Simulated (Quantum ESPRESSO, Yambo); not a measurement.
# A GW chain in Yambo: TlBr (Pm-3m), part 2 of 3

How does a plane-wave GW calculation on TlBr (Pm-3m) run from the first input to the gap?

Quantum ESPRESSO 7.5 and Yambo 5.3.0; PBE and many-body steps on it, plane waves. Known limits of the many-body steps: not at the basis limit; no spin-orbit coupling; coarse k mesh.

So far. Step 2 (Ground state): The gap is direct, at (0.000, 0.000, -0.500). Step 3 (Bands along the symmetry lines): The gap is 1.864 eV, as in the run before at this level.

### Step 4. Empty states on the mesh, 4×4×4 mesh, 126 bands

Level of this step: DFT, PBE, plane waves, norm-conserving pseudopotentials (Quantum ESPRESSO).

The sums over transitions need many empty states on a uniform mesh; this step solves for them.

File pw.in:

```
&control
  calculation = 'nscf'
  prefix = 'x'
  outdir = 'o'
  pseudo_dir = 'pseudo'
/
&system
  ibrav = 0
  nat = 2
  ntyp = 2
  ecutwfc = 76.0
  nbnd = 126
  force_symmorphic = .true.
/
&electrons
  conv_thr = 1e-9
  electron_maxstep = 80
  diago_full_acc = .true.
  diago_thr_init = 5e-6
/
ATOMIC_SPECIES
  Tl 204.38 Tl.upf
  Br 79.904 Br.upf
CELL_PARAMETERS angstrom
  3.9800000000 0.0000000000 0.0000000000
  0.0000000000 3.9800000000 0.0000000000
  0.0000000000 0.0000000000 3.9800000000
ATOMIC_POSITIONS crystal
  Tl 0.0000000000 0.0000000000 0.0000000000
  Br 0.5000000000 0.5000000000 0.5000000000
K_POINTS automatic
  4 4 4 0 0 0
```

The run is started by

```bash
> OMP_NUM_THREADS=1 mpirun -n 4 pw.x -nk 4 -in pw.in > pw.out
```

What it wrote:

```text
[banner, memory and clock lines left out]
Program PWSCF v.7.5 starts

     Atomic positions and unit cell read from directory:
     o/x.save/

     Message from routine setup:
     using ibrav=0 with symmetry is DISCOURAGED, use correct ibrav instead

     G-vector sticks info

     bravais-lattice index     =            0
     lattice parameter (alat)  =       7.5211  a.u.
     unit-cell volume          =     425.4473 (a.u.)^3
     number of atoms/cell      =            2
     number of atomic types    =            2
     number of electrons       =        38.00
     number of Kohn-Sham states=          126
     kinetic-energy cutoff     =      76.0000  Ry
     charge density cutoff     =     304.0000  Ry
     Exchange-correlation= PBE
                           (   1   4   3   4   0   0   0)

     celldm(1)=   7.521110  celldm(2)=   0.000000  celldm(3)=   0.000000
     celldm(4)=   0.000000  celldm(5)=   0.000000  celldm(6)=   0.000000

     crystal axes: (cart. coord. in units of alat)
               a(1) = (   1.000000   0.000000   0.000000 )
               a(2) = (   0.000000   1.000000   0.000000 )
               a(3) = (   0.000000   0.000000   1.000000 )

     reciprocal axes: (cart. coord. in units 2 pi/alat)
               b(1) = (  1.000000  0.000000  0.000000 )
               b(2) = (  0.000000  1.000000  0.000000 )
               b(3) = (  0.000000  0.000000  1.000000 )
     Pseudo is Norm-conserving + core correction, Zval = 21.0
     Generated using ONCVPSP code by D. R. Hamann
     Using radial grid of 2026 points,  7 beta functions with:
     Pseudo is Norm-conserving + core correction, Zval = 17.0
     Generated using ONCVPSP code by D. R. Hamann
     Using radial grid of 1098 points,  6 beta functions with:
     Tl               21.00   204.38000     Tl( 1.00)
     Br               17.00    79.90400     Br( 1.00)

     48 Sym. Ops., with inversion, found

   Cartesian axes

     site n.     atom                  positions (alat units)
         1        Tl     tau(   1) = (   0.0000000   0.0000000   0.0000000  )
         2        Br     tau(   2) = (   0.5000000   0.5000000   0.5000000  )

     number of k points=    10
                       cart. coord. in units 2pi/alat
        k(    1) = (   0.0000000   0.0000000   0.0000000), wk =   0.0312500
        k(    2) = (   0.0000000   0.0000000   0.2500000), wk =   0.1875000
        k(    3) = (   0.0000000   0.0000000  -0.5000000), wk =   0.0937500
[...]
k(    9) = (   0.2500000  -0.5000000  -0.5000000), wk =   0.1875000
        k(   10) = (  -0.5000000  -0.5000000  -0.5000000), wk =   0.0312500

     Dense  grid:    38089 G-vectors     FFT dimensions: (  45,  45,  45)

     The potential is recalculated from file :
     o/x.save/charge-density

     Starting wfcs are   22 randomized atomic wfcs +  104 random wfcs

     Band Structure Calculation

     End of band structure calculation

          k = 0.0000 0.0000 0.0000 (  4729 PWs)   bands (ev):

  -117.9295 -63.0349 -63.0349 -63.0349 -51.9404 -51.9404 -51.9404 -51.9401
   -51.9401  -6.2062  -2.5775  -2.5775  -2.4016  -2.4016  -2.4016   2.8811
     6.2297   6.2297   6.2297  14.5495  14.5495  14.7602  14.7602  14.7602
[...]
[... 4 further rows ...]
[...]
84.5603  84.5603  84.5603  84.7680  84.7680  87.0239

          k = 0.0000 0.0000 0.2500 (  4757 PWs)   bands (ev):

[...]
[... 4 further rows ...]
[...]
83.0075  83.0973  84.0651  84.9134  84.9134  85.0935

          k = 0.0000 0.0000-0.5000 (  4748 PWs)   bands (ev):

[...]
55.0355  55.1571  55.4642  56.1786  57.0943  57.7847  57.7847  59.0176
     [... 4 further rows ...]
    76.7802  76.7802  77.1858  77.8820  78.4911  78.7834  79.3217  79.9745
    79.9745  81.5156  82.4098  82.9910  83.4003  83.4446

          k = 0.0000 0.2500 0.2500 (  4741 PWs)   bands (ev):

     [... further k-points ...]

     highest occupied, lowest unoccupied level (ev):     7.5293    9.3938

     XML data file, pseudopotentials, collected wavefunctions
```

The job ended after 15 s (4 MPI ranks of Arm Neoverse V1, shared host; peak memory 0.41 GiB).

This step gave:

```
gap                                                           : 1.864 eV
k of the valence top                                          : 0, 0, -0.5
k of the conduction bottom                                    : 0, 0, -0.5
least direct gap                                              : 1.864 eV
k points computed                                             : 10
lowest point of the top converged band, above the valence top : 75.3596 eV
```

On this mesh the gap is 1.864 eV.

### Step 5. Conversion and set-up

This step: Yambo 5.3.0; conversion and set-up on PBE, plane waves, norm-conserving pseudopotentials.

The states are converted to the many-body program's format and the q mesh is built.

The run is started by

```bash
> (cd o/x.save; p2y > p2y.log; mv SAVE ../..); yambo > setup.log
```

What it wrote:

```text
 Yambo, version 5.3.0

 [02] CORE Variables Setup
 =========================

  [02.01] Unit cells
  ==================

  Cell kind             :  CUB
  Atoms in the cell     :  Tl  Br
  number of Tl atoms    :  1
  number of Br atoms    :  1

  List of atomic masses
  Mass of Tl    :  204.3800
  Mass of Br    :  79.90400

  List of atomic coordinates    : [cc]
  Tl1       :  0.000000  0.000000  0.000000  order 1
  Br1       :  3.760555  3.760555  3.760555  order 2

  Alat factors          :  7.521110  7.521110  7.521110 [a.u.]
  Direct lattice volume :  425.4473 [a.u.]
  Direct lattice vectors:  A[ 1 ]  A[ 2 ]  A[ 3 ]
   A[ 1 ]:  1.000000  0.000000  0.000000  [iru]
   7.521110  0.000000  0.000000  [cc]
   A[ 2 ]:  0.000000  1.000000  0.000000  [iru]
   0.000000  7.521110  0.000000  [cc]
   A[ 3 ]:  0.000000  0.000000  1.000000  [iru]
   0.000000  0.000000  7.521110  [cc]

  Recip. lattice volume :  0.583034 [a.u.]
  Recip. lattice vectors:  B[ 1 ]  B[ 2 ]  B[ 3 ]
   B[ 1 ]:  1.000000  0.000000  0.000000  [iku]
   0.835407  0.000000  0.000000  [cc]
   B[ 2 ]:  0.000000  1.000000  0.000000  [iku]
   0.000000  0.835407  0.000000  [cc]
   B[ 3 ]:  0.000000  0.000000  1.000000  [iku]
   0.000000  0.000000  0.835407  [cc]

  [02.02] Symmetries
  ==================

  Inversion symmetry    : yes
  Spatial inversion     : yes
  Inversion index       :  25
  K-space Time-reversal : no
  Magnetic symmetries   : no
  Group table correct   : yes
  Symmetries units      :  [cc]

   [S  1]:  1.000000  0.000000  0.000000  0.000000  1.000000  0.000000  0.000000  0.000000  1.000000
   [S  2]: -1.000000  0.000000  0.000000  0.000000 -1.000000  0.000000  0.000000  0.000000  1.000000
   [S  3]: -1.000000  0.000000  0.000000  0.000000  1.000000  0.000000  0.000000  0.000000 -1.000000
[...]
[... 36 further rows ...]
   [S 47]:  0.000000  1.000000  0.000000  0.000000  0.000000 -1.000000  1.000000  0.000000  0.000000
   [S 48]:  0.000000 -1.000000  0.000000  0.000000  0.000000  1.000000  1.000000  0.000000  0.000000

  [02.03] Reciprocal space
  ========================

  nG shells         :   366
  nG charge         :   38089
  nG WFs            :   6015
  nC WFs            :   4782
  G-vecs. in first 36 shells:  [ Number ]
     1    7   19   27   33   57   81   93  123
    147   171   179   203   251   257   305   341   365
    389   437   461   485   515   587   619   691   739
[...]
...
  Shell energy in first 36 shells:  [ mHa ]
[...]
6979.04      7327.99      7676.95      8374.85      8723.80      9072.76      9421.71      10119.6      10468.6
    11166.5      11515.4      11864.4      12213.3      12562.3      12911.2      13260.2      13958.1      14307.0
  ...

  [02.04] K-grid lattice
  ======================

  Compatible Grid is   : 3D
  Base K vectors       :  K_min[ 1 ]  K_min[ 2 ]  K_min[ 3 ]
[...]
BZ  K-points                                      :   64

  K/Q-points units:
  rlu = crystal or reduced units; cc = cartesian coordinates; iku = interal k-units

  K [ 1]         [rlu]:  0.000000  0.000000  0.000000
         WF components:   4729
  K [ 2]         [rlu]:  0.000000  0.000000  0.250000
         WF components:   4757
  K [ 3]         [rlu]:  0.000000  0.000000 -0.500000
         WF components:   4748
[...]
K [ 8]         [rlu]:  0.250000  0.250000 -0.500000
[...]
K [ 9]         [rlu]:  0.250000 -0.500000 -0.500000
         WF components:   4736
  K [10]         [rlu]: -0.500000 -0.500000 -0.500000
         WF components:   4776

  [02.05] Energies & Occupations
  ==============================

  [X] === General ===
  [X] Electronic Temperature                        :  0.000000  0.000000 [eV K]
  [X] Bosonic    Temperature                        :  0.000000  0.000000 [eV K]
  [X] Finite Temperature mode                       : no
  [X] El. density                                   :  0.60275E+24 [cm-3]
  [X] Fermi Level                                   :  7.529349 [eV]

  [X] === Gaps and Widths ===
  [X] Conduction Band Min                           :  1.864467 [eV]
  [X] Valence Band Max                              :  0.000000 [eV]
  [X] Filled Bands                                  :  19
  [X] Empty Bands                                   :   20  126
  [X] Direct Gap                                    :  1.864467 [eV]
  [X] Direct Gap localized at k                     :  3
  [X] Indirect Gap                                  :  1.864467 [eV]
  [X] Indirect Gap between kpts                     :  3  3
  [X] Last valence band width                       :  1.916830 [eV]
  [X] 1st conduction band width                     :  5.155643 [eV]

  E @ K [ 1]:  [eV]
  -125.4589  -70.5642  -70.5642  -70.5642  -59.4697  -59.4697  -59.4697  -59.4694
  -59.46940 -13.73551 -10.10682 -10.10682  -9.93091  -9.93091  -9.93091  -4.64828
  -1.299691 -1.299691 -1.299691  7.020110  7.020110  7.230825  7.230825  7.230825
[...]
occ @ K [ 1]
[...]
E @ K [ 2]:  [eV]
[...]
occ @ K [ 2]
[...]
E @ K [ 3]:  [eV]
[...]
occ @ K [ 3]
[...]
E @ K [ 8]:  [eV]
[...]
occ @ K [ 8]
[...]
E @ K [ 9]:  [eV]
[...]
occ @ K [ 9]
[...]
E @ K [10]:  [eV]
[...]
occ @ K [10]
[...]
0.000000  0.000000  0.000000  0.000000  0.000000  0.000000  0.000000  0.000000
   0.000000  0.000000  0.000000  0.000000  0.000000  0.000000  0.000000  0.000000

 [03] Transferred momenta grid and indexing
 ==========================================

 IBZ Q-points                                      :  10
 BZ  Q-points                                      :   64

 K/Q-points units:
 rlu = crystal or reduced units; cc = cartesian coordinates; iku = interal k-units

 Q [ 1]         [rlu]:  0.000000  0.000000  0.000000
 Q [ 2]         [rlu]:  0.000000  0.000000  0.250000
 Q [ 3]         [rlu]:  0.000000  0.000000 -0.500000
[...]
Q [ 8]         [rlu]:  0.250000  0.250000 -0.500000
 Q [ 9]         [rlu]:  0.250000 -0.500000 -0.500000
 Q [10]         [rlu]: -0.500000 -0.500000 -0.500000

  [03.01] X indexes
  =================

   [03.01.01] Sigma indexes
   ========================

 [06] Game Over & Game summary
```

(Part 2 of 3 ends here.)

[Paths, hosts, dates, memory and timing lines, banners, echoed tables and standing remarks are left out of the program output.]

[Logs are printed without paths, hosts, clocks, repeated set-up lines and the standing remarks that a program may print on its own settings, such as how far it seeks lower states.]

[Runs of the session that timed out or met a known fault of the program may be left out.]

[Hosts, paths, dates, database ids (printed as entryN), source tags and the programs' standing remarks are cut or masked in the printed files.]
